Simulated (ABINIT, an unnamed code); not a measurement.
Planning a run of ABINIT 10.8.3 on Cs2LiGaF6 (P-3m1). The input:

```
acell 3*1.0 Angstrom
rprim 
  6.248999999972 0.000000000007 0.000000000000
  -3.124499999992 5.411792748221 0.000000000000
  0.000000000000 0.000000000000 5.086000000000
ntypat 4
znucl 55 3 31 9
natom 10
typat 1 1 2 3 4 4 4 4 4 4
xred 
  0.333333333333 0.666666666667 0.269900000000
  0.666666666667 0.333333333333 0.730100000000
  0.000000000000 0.000000000000 0.500000000000
  0.000000000000 0.000000000000 0.000000000000
  0.139000000000 0.278000000000 0.761800000000
  0.722000000000 0.861000000000 0.761800000000
  0.139000000000 0.861000000000 0.761800000000
  0.278000000000 0.139000000000 0.238200000000
  0.861000000000 0.722000000000 0.238200000000
  0.861000000000 0.139000000000 0.238200000000
pp_dirpath "pseudos"
pseudos "Cs.upf, Li.upf, Ga.upf, F.upf"
ecut 45
ngkpt 3 3 4
nshiftk 1
shiftk 0 0 0
kptopt 1
chksymbreak 0
istwfk *1
occopt 1
irdwfk 1
optdriver 3
nband 151
ecuteps 5.2
inclvkb 2
awtr 1
symchi 1
indata_prefix "in"
outdata_prefix "out"
tmpdata_prefix "tmp"
```

```sh
OMP_NUM_THREADS=1 mpirun -n 4 abinit run.abi > log
```

**Question.** How long will it take on 4 MPI ranks of Intel Xeon Platinum 8488C (Sapphire Rapids), shared host, and how much memory?

It took 11 min; on shared hardware allow 5.7 min to 23 min. Peak host memory was 5.8 GiB.

[Paths, hosts, dates, memory and timing lines, banners, echoed tables and standing remarks are left out of the program output.]

[Logs are printed without paths, hosts, clocks, repeated set-up lines and the standing remarks that a program may print on its own settings, such as how far it seeks lower states.]

[Runs of the session that timed out or met a known fault of the program may be left out.]

[Hosts, paths, dates, database ids (printed as entryN), source tags and the programs' standing remarks are cut or masked in the printed files.]

[G0W0 gaps are taken among the corrected bands and points alone; a level outside them can change the order at an edge.]

[Where the unnamed code stands beside ABINIT at settings called matched, ABINIT's density can come from a denser mesh and the files from another edition; pairs whose starting gaps differed by over 0.03 eV were left out, so agreement reads better than it is.]
